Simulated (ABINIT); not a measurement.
# A GW chain in ABINIT: Li2O (Fm-3m), part 2 of 3

Aim: the G0W0 gap of Li2O (Fm-3m) on LDA, step by step.

ABINIT 10.8.3; LDA and many-body steps on it, plane waves. Known limits of the many-body steps: not at the basis limit; coarse k mesh.

So far. Step 2 (Ground state): The gap is indirect, with the least direct gap 0.47 eV higher.

### 3. Bands along the symmetry lines

Level of this step: DFT, LDA, plane waves, norm-conserving pseudopotentials (ABINIT).

The cheap functional maps the bands first; the places of the edges decide which points the dearer methods must see.

Contents of run.abi:

```
acell 3*1.0 Angstrom
rprim 
  -0.000000000000 2.305000000000 2.305000000000
  2.305000000000 0.000000000000 2.305000000000
  2.305000000000 2.305000000000 -0.000000000000
ntypat 2
znucl 3 8
natom 3
typat 1 1 2
xred 
  0.250000000000 0.250000000000 0.250000000000
  0.750000000000 0.750000000000 0.750000000000
  0.000000000000 0.000000000000 0.000000000000
pp_dirpath "pseudos"
pseudos "Li.upf, O.upf"
ecut 36
iscf -2
irdden 1
kptopt 0
nkpt 50
kpt 
  0.00000000 0.00000000 0.00000000
  0.06250000 0.00000000 0.06250000
  0.12500000 0.00000000 0.12500000
  0.18750000 0.00000000 0.18750000
  0.25000000 0.00000000 0.25000000
  0.31250000 0.00000000 0.31250000
  0.37500000 0.00000000 0.37500000
  0.43750000 0.00000000 0.43750000
  0.50000000 0.00000000 0.50000000
  0.51562500 0.03125000 0.51562500
  0.53125000 0.06250000 0.53125000
  0.54687500 0.09375000 0.54687500
  0.56250000 0.12500000 0.56250000
  0.57812500 0.15625000 0.57812500
  0.59375000 0.18750000 0.59375000
  0.60937500 0.21875000 0.60937500
  0.62500000 0.25000000 0.62500000
  0.37500000 0.37500000 0.75000000
  0.32812500 0.32812500 0.65625000
  0.28125000 0.28125000 0.56250000
  0.23437500 0.23437500 0.46875000
  0.18750000 0.18750000 0.37500000
  0.14062500 0.14062500 0.28125000
  0.09375000 0.09375000 0.18750000
  0.04687500 0.04687500 0.09375000
  0.00000000 0.00000000 0.00000000
  0.06250000 0.06250000 0.06250000
  0.12500000 0.12500000 0.12500000
  0.18750000 0.18750000 0.18750000
  0.25000000 0.25000000 0.25000000
  0.31250000 0.31250000 0.31250000
  0.37500000 0.37500000 0.37500000
  0.43750000 0.43750000 0.43750000
  0.50000000 0.50000000 0.50000000
  0.50000000 0.46875000 0.53125000
  0.50000000 0.43750000 0.56250000
  0.50000000 0.40625000 0.59375000
  0.50000000 0.37500000 0.62500000
  0.50000000 0.34375000 0.65625000
  0.50000000 0.31250000 0.68750000
  0.50000000 0.28125000 0.71875000
  0.50000000 0.25000000 0.75000000
  0.50000000 0.21875000 0.71875000
  0.50000000 0.18750000 0.68750000
  0.50000000 0.15625000 0.65625000
  0.50000000 0.12500000 0.62500000
  0.50000000 0.09375000 0.59375000
  0.50000000 0.06250000 0.56250000
  0.50000000 0.03125000 0.53125000
  0.50000000 0.00000000 0.50000000
istwfk *1
nband 13
nbdbuf 2
tolwfr 1e-08
nstep 40
prtwf 0
prtvol 0
indata_prefix "in"
outdata_prefix "out"
tmpdata_prefix "tmp"
```

Run with:

```
> OMP_NUM_THREADS=1 mpirun -n 4 abinit run.abi > log
```

Numbers of over 12 decimals in the logs are rounded to 6 here.

Output:

```text
.Version 10.8.3 of ABINIT. v10.8.2 released Aug 2026.

 Symmetries : space group Fm -3 m (#225); Bravais cF (face-center cubic)
[... echo of the input left out ...]
== DATASET  1 ==================================================================
-   mpi_nproc: 4, omp_nthreads: 1 (-1 if OMP is not activated)

--- !DatasetInfo
iteration_state: {dtset: 1, }
dimensions: {natom: 3, nkpt: 50, mband: 13, nsppol: 1, nspinor: 1, nspden: 1, mpw: 1727, }
cutoff_energies: {ecut:  36.0, pawecutdg:  -1.0, }
electrons: {nelect:   1.20000000E+01, charge:   0.00000000E+00, occopt:   1.00000000E+00, tsmear:   1.00000000E-02, }

 Real(R)+Recip(G) space primitive vectors, cartesian coordinates (Bohr,Bohr^-1):
 R(1)=  0.0000000  4.3558187  4.3558187  G(1)= -0.1147890  0.1147890  0.1147890
 R(2)=  4.3558187  0.0000000  4.3558187  G(2)=  0.1147890 -0.1147890  0.1147890
 R(3)=  4.3558187  4.3558187  0.0000000  G(3)=  0.1147890  0.1147890 -0.1147890
 Unit cell volume ucvol=  1.6528726E+02 bohr^3
 Angles (23,13,12)=  6.00000000E+01  6.00000000E+01  6.00000000E+01 degrees

 getcut: wavevector=  0.0000  0.0000  0.0000  ngfft=  36  36  36
         ecut(hartree)=     36.000   => boxcut(ratio)=   2.16372

--- Pseudopotential description ------------------------------------------------
- Li Generated using ONCVPSP code by D. R. Hamann
-  3.00000   3.00000  180309                  znucl, zion, pspdat
12 -1012 1 -1 1944                            pspcod,pspxc,lmax,lloc,mmax
     nproj     2     2     0
  pspatm : epsatm=    2.61415252
         --- l  ekb(1:nproj) -->
             0   -4.854561   -1.448487
             1   -2.179236   -0.444438
 pspatm: atomic psp has been read  and splines computed

- O Generated using ONCVPSP code by D. R. Hamann
-  8.00000   6.00000  201201                  znucl, zion, pspdat
12 -1012 2 -1 926                             pspcod,pspxc,lmax,lloc,mmax
     nproj     2     2     1
  pspatm : epsatm=    6.27558587
         --- l  ekb(1:nproj) -->
             0    6.026028    0.816167
[...]
2   -1.033686
 pspatm: atomic psp has been read  and splines computed

--------------------------------------------------------------------------------

================================================================================
 prteigrs : about to open file out_EIG
 Non-SCF case, kpt    1 (  0.00000  0.00000  0.00000), residuals and eigenvalues=
  1.59E-09  6.11E-09  3.50E-09  1.27E-09  3.05E-09  6.98E-09  4.40E-09  5.55E-10
  1.19E-09  5.06E-09  2.50E-09  9.00E-09  2.28E-09
 -1.5168E+00 -1.5030E+00 -5.3255E-01  2.1147E-02  2.1147E-02  2.1147E-02
  2.1616E-01  4.4960E-01  4.4960E-01  4.4960E-01  7.1287E-01  7.1287E-01
  7.1287E-01
 Non-SCF case, kpt    2 (  0.06250  0.00000  0.06250), residuals and eigenvalues=
  1.40E-09  5.60E-09  3.92E-09  1.45E-09  1.50E-09  9.97E-09  4.67E-10  8.07E-10
  8.69E-09  2.63E-09  9.74E-09  3.84E-09  5.81E-08
[...]
5.71E-09  6.55E-10  1.86E-09  5.66E-09  5.36E-08
[...]
7.5010E-01
[...]
Non-SCF case, kpt   49 (  0.50000  0.03125  0.53125), residuals and eigenvalues=
[...]
8.6572E-01
 Non-SCF case, kpt   50 (  0.50000  0.00000  0.50000), residuals and eigenvalues=
[...]
-1.5114E+00 -1.5069E+00 -5.2318E-01 -3.7414E-02 -3.1476E-02 -3.1476E-02
  1.9903E-01  5.1050E-01  5.1050E-01  5.5866E-01  5.9773E-01  7.5309E-01
  8.7409E-01

--- !ResultsGS
iteration_state: {dtset: 1, }
comment   : Summary of ground state results
lattice_vectors:
- [ -0.0000000,   4.3558187,   4.3558187, ]
- [  4.3558187,   0.0000000,   4.3558187, ]
- [  4.3558187,   4.3558187,  -0.0000000, ]
lattice_lengths: [   6.16006,    6.16006,    6.16006, ]
lattice_angles: [ 60.000,  60.000,  60.000, ] # degrees, (23, 13, 12)
lattice_volume:   1.6528726E+02
convergence: {deltae:  0.000E+00, res2:  0.000E+00, residm:  9.969E-09, diffor:  0.000E+00, }
etotal    :  -3.08752226E+01
entropy   :   0.00000000E+00
fermie    :   2.11466889E-02
cartesian_stress_tensor: null
pressure_GPa: null
xred      :
- [  2.5000E-01,   2.5000E-01,   2.5000E-01, Li]
- [  7.5000E-01,   7.5000E-01,   7.5000E-01, Li]
- [  0.0000E+00,   0.0000E+00,   0.0000E+00,  O]
cartesian_forces: null
force_length_stats: {min: null, max: null, mean: null, }

 Integrated electronic density in atomic spheres:
 ------------------------------------------------
 Atom  Sphere_radius  Integrated_density
[...]
================================================================================

 ----iterations are completed or convergence reached----

 Mean square residual over all n,k,spin=   32.514E-10; max=  99.688E-10
 reduced coordinates (array xred) for    3 atoms
[...]
0.750000000000      0.750000000000      0.750000000000
       0.000000000000      0.000000000000      0.000000000000

 cartesian coordinates (angstrom) at end:
    1      1.152500     1.152500     1.152500
    2      3.457500     3.457500     3.457500
    3      0.000000     0.000000     0.000000
 length scales=  1.889726125908  1.889726125908  1.889726125908 bohr
              =  1.000000000000  1.000000000000  1.000000000000 angstroms
 prteigrs : about to open file out_EIG
 Eigenvalues (hartree) for nkpt=  50  k points:
 kpt#   1, nband= 13, wtk=  1.00000, kpt=  0.0000  0.0000  0.0000 (reduced coord)
[...]
kpt#   2, nband= 13, wtk=  1.00000, kpt=  0.0625  0.0000  0.0625 (reduced coord)
[...]
kpt#   3, nband= 13, wtk=  1.00000, kpt=  0.1250  0.0000  0.1250 (reduced coord)
[...]
kpt#  49, nband= 13, wtk=  1.00000, kpt=  0.5000  0.0313  0.5313 (reduced coord)
  -1.51131   -1.50691   -0.52316   -0.03734   -0.03220   -0.03152    0.20138    0.50651
   0.51098    0.55819    0.59903    0.75668    0.86572
 kpt#  50, nband= 13, wtk=  1.00000, kpt=  0.5000  0.0000  0.5000 (reduced coord)
  -1.51135   -1.50687   -0.52318   -0.03741   -0.03148   -0.03148    0.19903    0.51050
   0.51050    0.55866    0.59773    0.75309    0.87409

== END DATASET(S) ==============================================================
================================================================================

 -outvars: echo values of variables after computation  --------
            nband          13
             nkpt          50
          spgroup         225
 [... the other variables as echoed above ...]

 Calculation completed.
```

It took 4.9 s on 4 MPI ranks of Arm Neoverse V1, shared host; peak memory 0.25 GiB; 19 s of CPU time.

Numbers from this step:

```yaml
gap: 4.840 eV
k_of_the_valence_top: 0, 0, 0
k_of_the_conduction_bottom: 0.5, 0, 0.5
least_direct_gap: 5.306 eV
```

The gap is 4.840 eV, as in the run before at this level.

Electronic bands along the path, in eV, zero at the top of the highest filled band; v1 is the highest filled band, c1 the lowest empty one:

```
    point      v4     v3     v2     v1    c1     c2     c3     c4
        Γ  -15.07   0.00   0.00   0.00  5.31  11.66  11.66  11.66
  halfway  -14.94  -1.06  -0.77  -0.77  6.04  12.32  12.32  13.36
        X  -14.81  -1.59  -1.43  -1.43  4.84  13.32  13.32  14.63
  halfway  -14.81  -1.66  -1.58  -1.35  5.32  12.70  13.24  14.52
        U  -14.80  -2.07  -1.52  -1.13  6.43  11.46  13.09  14.21
jump to K  -14.80  -2.07  -1.52  -1.13  6.43  11.46  13.09  14.21
  halfway  -14.93  -1.74  -0.81  -0.24  7.04  10.93  12.53  13.59
        Γ  -15.07   0.00   0.00   0.00  5.31  11.66  11.66  11.66
  halfway  -14.97  -1.57  -0.25  -0.25  6.67  11.54  12.16  12.16
        L  -14.85  -2.81  -0.46  -0.46  9.12   9.76  11.84  11.84
  halfway  -14.82  -2.50  -1.02  -0.84  7.84  10.14  12.87  13.26
        W  -14.80  -1.89  -1.51  -1.51  7.07  10.25  13.97  13.97
  halfway  -14.80  -1.67  -1.57  -1.45  5.75  11.92  13.51  14.43
        X  -14.81  -1.59  -1.43  -1.43  4.84  13.32  13.32  14.63
```

The electronic bands as a text plot (rows in eV, shown from -8.0 to 10.8 only):

```
   10.4 |                  +++++               ++     +++++++
    9.7 |                                        +++++
    8.9 |                                       +++++
    8.1 |                   ++                 +     ++
    7.3 |                  +  +++            ++        +++++
    6.5 |                 +      ++        ++               +
    5.7 | ++++++++      ++         +++  +++                  ++
    5.0 |+        ++++++              ++                       ++
    4.2 |
    3.4 |
    2.6 |
    1.8 |
    1.0 |
    0.2 |**                      **********
   -0.5 |  *****           ***********   **************
   -1.3 |     ****************** **        **         ***********
   -2.1 |               *********            ***      *******
   -2.9 |                                       ******
   -3.7 |
   -4.5 |
   -5.3 |
   -6.0 |
   -6.8 |
   -7.6 |
         Γ           X  U|K            Γ         L        W     X
```

### 4. Empty states on the mesh, 4×4×4 mesh, 39 bands

The sums over transitions need many empty states on a uniform mesh; this step solves for them.

Contents of run.abi:

```
acell 3*1.0 Angstrom
rprim 
  -0.000000000000 2.305000000000 2.305000000000
  2.305000000000 0.000000000000 2.305000000000
  2.305000000000 2.305000000000 -0.000000000000
ntypat 2
znucl 3 8
natom 3
typat 1 1 2
xred 
  0.250000000000 0.250000000000 0.250000000000
  0.750000000000 0.750000000000 0.750000000000
  0.000000000000 0.000000000000 0.000000000000
pp_dirpath "pseudos"
pseudos "Li.upf, O.upf"
ecut 36
ngkpt 4 4 4
nshiftk 1
shiftk 0 0 0
kptopt 1
chksymbreak 0
iscf -2
irdden 1
istwfk *1
nband 39
nbdbuf 4
tolwfr 1e-09
nstep 60
prtvol 0
indata_prefix "in"
outdata_prefix "out"
tmpdata_prefix "tmp"
```

Output:

```text
.Version 10.8.3 of ABINIT. v10.8.2 released Aug 2026.

 Symmetries : space group Fm -3 m (#225); Bravais cF (face-center cubic)
[... echo of the input left out ...]
== DATASET  1 ==================================================================
-   mpi_nproc: 4, omp_nthreads: 1 (-1 if OMP is not activated)

--- !DatasetInfo
iteration_state: {dtset: 1, }
dimensions: {natom: 3, nkpt: 8, mband: 39, nsppol: 1, nspinor: 1, nspden: 1, mpw: 1724, }
cutoff_energies: {ecut:  36.0, pawecutdg:  -1.0, }
electrons: {nelect:   1.20000000E+01, charge:   0.00000000E+00, occopt:   1.00000000E+00, tsmear:   1.00000000E-02, }

 Real(R)+Recip(G) space primitive vectors, cartesian coordinates (Bohr,Bohr^-1):
 R(1)=  0.0000000  4.3558187  4.3558187  G(1)= -0.1147890  0.1147890  0.1147890
 R(2)=  4.3558187  0.0000000  4.3558187  G(2)=  0.1147890 -0.1147890  0.1147890
 R(3)=  4.3558187  4.3558187  0.0000000  G(3)=  0.1147890  0.1147890 -0.1147890
 Unit cell volume ucvol=  1.6528726E+02 bohr^3
 Angles (23,13,12)=  6.00000000E+01  6.00000000E+01  6.00000000E+01 degrees

 getcut: wavevector=  0.0000  0.0000  0.0000  ngfft=  36  36  36
         ecut(hartree)=     36.000   => boxcut(ratio)=   2.16372

--- Pseudopotential description ------------------------------------------------
- Li Generated using ONCVPSP code by D. R. Hamann
-  3.00000   3.00000  180309                  znucl, zion, pspdat
12 -1012 1 -1 1944                            pspcod,pspxc,lmax,lloc,mmax
     nproj     2     2     0
  pspatm : epsatm=    2.61415252
         --- l  ekb(1:nproj) -->
             0   -4.854561   -1.448487
             1   -2.179236   -0.444438
 pspatm: atomic psp has been read  and splines computed

- O Generated using ONCVPSP code by D. R. Hamann
-  8.00000   6.00000  201201                  znucl, zion, pspdat
12 -1012 2 -1 926                             pspcod,pspxc,lmax,lloc,mmax
     nproj     2     2     1
  pspatm : epsatm=    6.27558587
         --- l  ekb(1:nproj) -->
             0    6.026028    0.816167
[...]
2   -1.033686
 pspatm: atomic psp has been read  and splines computed

--------------------------------------------------------------------------------

================================================================================
 prteigrs : about to open file out_EIG
 Non-SCF case, kpt    1 (  0.00000  0.00000  0.00000), residuals and eigenvalues=
  3.70E-10  2.85E-10  1.33E-10  1.07E-10  9.80E-11  4.64E-10  1.05E-10  3.59E-11
  3.83E-11  8.71E-10  2.74E-11  1.17E-10  8.83E-10  2.63E-11  4.32E-10  8.00E-11
  1.38E-10  2.21E-10  1.68E-10  5.56E-10  1.77E-10  7.55E-10  5.58E-10  1.43E-10
[...]
1.66E-10  3.44E-10  5.28E-10  1.17E-04  5.30E-04  3.10E-05  2.31E-03
 -1.5168E+00 -1.5030E+00 -5.3255E-01  2.1147E-02  2.1147E-02  2.1147E-02
  2.1616E-01  4.4960E-01  4.4960E-01  4.4960E-01  7.1287E-01  7.1287E-01
  7.1287E-01  8.0282E-01  8.0282E-01  1.0361E+00  1.0361E+00  1.0361E+00
  1.0451E+00  1.2050E+00  1.7284E+00  1.7284E+00  1.7284E+00  1.8095E+00
  1.8095E+00  1.8613E+00  1.8613E+00  1.8613E+00  1.9356E+00  1.9356E+00
  1.9356E+00  2.1563E+00  2.1563E+00  2.1563E+00  2.1735E+00  2.4857E+00
[...]
prteigrs : prtvol=0 or 1, do not print more k-points.

--- !ResultsGS
iteration_state: {dtset: 1, }
comment   : Summary of ground state results
lattice_vectors:
- [ -0.0000000,   4.3558187,   4.3558187, ]
- [  4.3558187,   0.0000000,   4.3558187, ]
- [  4.3558187,   4.3558187,  -0.0000000, ]
lattice_lengths: [   6.16006,    6.16006,    6.16006, ]
lattice_angles: [ 60.000,  60.000,  60.000, ] # degrees, (23, 13, 12)
lattice_volume:   1.6528726E+02
convergence: {deltae:  0.000E+00, res2:  0.000E+00, residm:  9.947E-10, diffor:  0.000E+00, }
etotal    :  -3.08752226E+01
entropy   :   0.00000000E+00
fermie    :   2.11466889E-02
cartesian_stress_tensor: null
pressure_GPa: null
xred      :
- [  2.5000E-01,   2.5000E-01,   2.5000E-01, Li]
- [  7.5000E-01,   7.5000E-01,   7.5000E-01, Li]
- [  0.0000E+00,   0.0000E+00,   0.0000E+00,  O]
cartesian_forces: null
force_length_stats: {min: null, max: null, mean: null, }

 Integrated electronic density in atomic spheres:
 ------------------------------------------------
 Atom  Sphere_radius  Integrated_density
[...]
================================================================================

 ----iterations are completed or convergence reached----

 Mean square residual over all n,k,spin=   34.244E-11; max=  99.475E-11
 reduced coordinates (array xred) for    3 atoms
[...]
0.750000000000      0.750000000000      0.750000000000
       0.000000000000      0.000000000000      0.000000000000

 cartesian coordinates (angstrom) at end:
    1      1.152500     1.152500     1.152500
    2      3.457500     3.457500     3.457500
    3      0.000000     0.000000     0.000000
 length scales=  1.889726125908  1.889726125908  1.889726125908 bohr
              =  1.000000000000  1.000000000000  1.000000000000 angstroms
 prteigrs : about to open file out_EIG
 Eigenvalues (hartree) for nkpt=   8  k points:
 kpt#   1, nband= 39, wtk=  0.01563, kpt=  0.0000  0.0000  0.0000 (reduced coord)
[...]
1.03605    1.03605    1.04509    1.20495    1.72840    1.72840    1.72840    1.80955
   1.80955    1.86131    1.86131    1.86131    1.93558    1.93558    1.93558    2.15627
   2.15627    2.15627    2.17348    2.48567    2.48670    2.49227    2.49699
 prteigrs : prtvol=0 or 1, do not print more k-points.

== END DATASET(S) ==============================================================
================================================================================

 -outvars: echo values of variables after computation  --------
            nband          39
             nkpt           8
          spgroup         225
 [... the other variables as echoed above ...]

 Calculation completed.
```

It took 4 s on 4 MPI ranks; peak memory 0.24 GiB; 16 s of CPU time.

This step gave:

* gap: 4.840 eV
* k of the valence top: 0, 0, 0
* k of the conduction bottom: 0.5, 0.5, 0
* least direct gap: 5.306 eV
* k points computed: 8
* lowest point of the top converged band, above the valence top: 56.5695 eV

On this mesh the gap is 4.840 eV.

### 5. Screening, 4×4×4 mesh, 35 bands, screening to 130.6 eV

The RPA dielectric matrix is built and inverted for each q.

This step: RPA screening on LDA, plane waves, norm-conserving pseudopotentials.

Changes to run.abi since step 4:

```diff
@@ -21,10 +21,11 @@
 chksymbreak 0
-iscf -2
-irdden 1
 istwfk *1
-nband 39
-nbdbuf 4
-tolwfr 1e-09
-nstep 60
-prtvol 0
+occopt 1
+irdwfk 1
+optdriver 3
+nband 35
+ecuteps 4.8
+inclvkb 2
+awtr 1
+symchi 1
 indata_prefix "in"
```

Output:

```text
.Version 10.8.3 of ABINIT. v10.8.2 released Aug 2026.

 Symmetries : space group Fm -3 m (#225); Bravais cF (face-center cubic)
[... echo of the input left out ...]
== DATASET  1 ==================================================================
-   mpi_nproc: 4, omp_nthreads: 1 (-1 if OMP is not activated)

--- !DatasetInfo
iteration_state: {dtset: 1, }
dimensions: {natom: 3, nkpt: 8, mband: 35, nsppol: 1, nspinor: 1, nspden: 1, mpw: 1724, }
cutoff_energies: {ecut:  36.0, pawecutdg:  -1.0, }
electrons: {nelect:   1.20000000E+01, charge:   0.00000000E+00, occopt:   1.00000000E+00, tsmear:   1.00000000E-02, }

 SCREENING: Calculation of the susceptibility and dielectric matrices

 Based on a program developped by R.W. Godby, V. Olevano, G. Onida, and L. Reining.
 Incorporated in ABINIT by V. Olevano, G.-M. Rignanese, and M. Torrent.
.Using double precision arithmetic ; gwpc =  8

[... cell and pseudopotentials left out ...]
--------------------------------------------------------------------------------

 ==== K-mesh for the wavefunctions ====
 Number of points in the irreducible wedge :     8
[... list of points left out ...]
 Together with 48 symmetry operations and time-reversal symmetry
 yields    64 points in the full Brillouin Zone.

 ==== Q-mesh for the screening function ====
 Number of points in the irreducible wedge :     8
[... list of points left out ...]
 Together with 48 symmetry operations and time-reversal symmetry
 yields    64 points in the full Brillouin Zone.

 setmesh: FFT mesh size selected  =    24x   24x   24
          total number of points  =        13824

 vcoul_init : cutoff-mode = AUXILIARY_FUNCTION
 q-points for optical limit:   1
     1)      0.000010    0.000020    0.000030

- screening: taking advantage of time-reversal symmetry
- Maximum band index for partially occupied states nbvw = 6
- Remaining bands to be divided among processors   nbcw = 29
- Number of bands treated by each node ~7

 Number of electrons calculated from density =   12.0000; Expected =   12.0000
 average of density, n =  0.072601
 r_s =    1.4870
 omega_plasma =   25.9912 [eV]

 calculating chi0 at frequencies [eV] :
  1    0.000000E+00    0.000000E+00
  2    0.000000E+00    2.599121E+01

--------------------------------------------------------------------------------
  q-point number  1        q = ( 0.000000, 0.000000, 0.000000) [r.l.u.]
--------------------------------------------------------------------------------
[... chi0 elements left out ...]
 For q-point:  0.000010 0.000020 0.000030
  dielectric constant =   2.8281
  dielectric constant without local fields =   3.0729

  Average fulfillment of the sum rule on Im[epsilon] for q-point    1 :     49.23  [%]
[... wings left out ...]
  q-point number  2        q = ( 0.250000, 0.000000, 0.000000) [r.l.u.]
--------------------------------------------------------------------------------
[... chi0 elements left out ...]
  Average fulfillment of the sum rule on Im[epsilon] for q-point    2 :     68.29  [%]

 [... 6 further q-points ...]
```

It took 4 s on 4 MPI ranks; peak memory 0.39 GiB.

This step gave:

* ε∞ with local fields, on this mesh, along the program's q direction: 2.828
* the same without local fields: 3.073
* plasma frequency: 25.99 eV
* plane waves in the screening matrix: 65

Local fields lower ε∞ by 8 %. On a Γ-centred mesh this coarse the value itself is usually too large, while a short band sum pulls it down.

(Part 2 of 3 ends here.)

[Paths, hosts, dates, memory and timing lines, banners, echoed tables and standing remarks are left out of the program output.]

[Logs are printed without paths, hosts, clocks, repeated set-up lines and the standing remarks that a program may print on its own settings, such as how far it seeks lower states.]

[Runs of the session that timed out or met a known fault of the program may be left out.]

[Hosts, paths, dates, database ids (printed as entryN), source tags and the programs' standing remarks are cut or masked in the printed files.]

[G0W0 gaps are taken among the corrected bands and points alone; a level outside them can change the order at an edge.]

[Where the unnamed code stands beside ABINIT at settings called matched, ABINIT's density can come from a denser mesh and the files from another edition; pairs whose starting gaps differed by over 0.03 eV were left out, so agreement reads better than it is.]
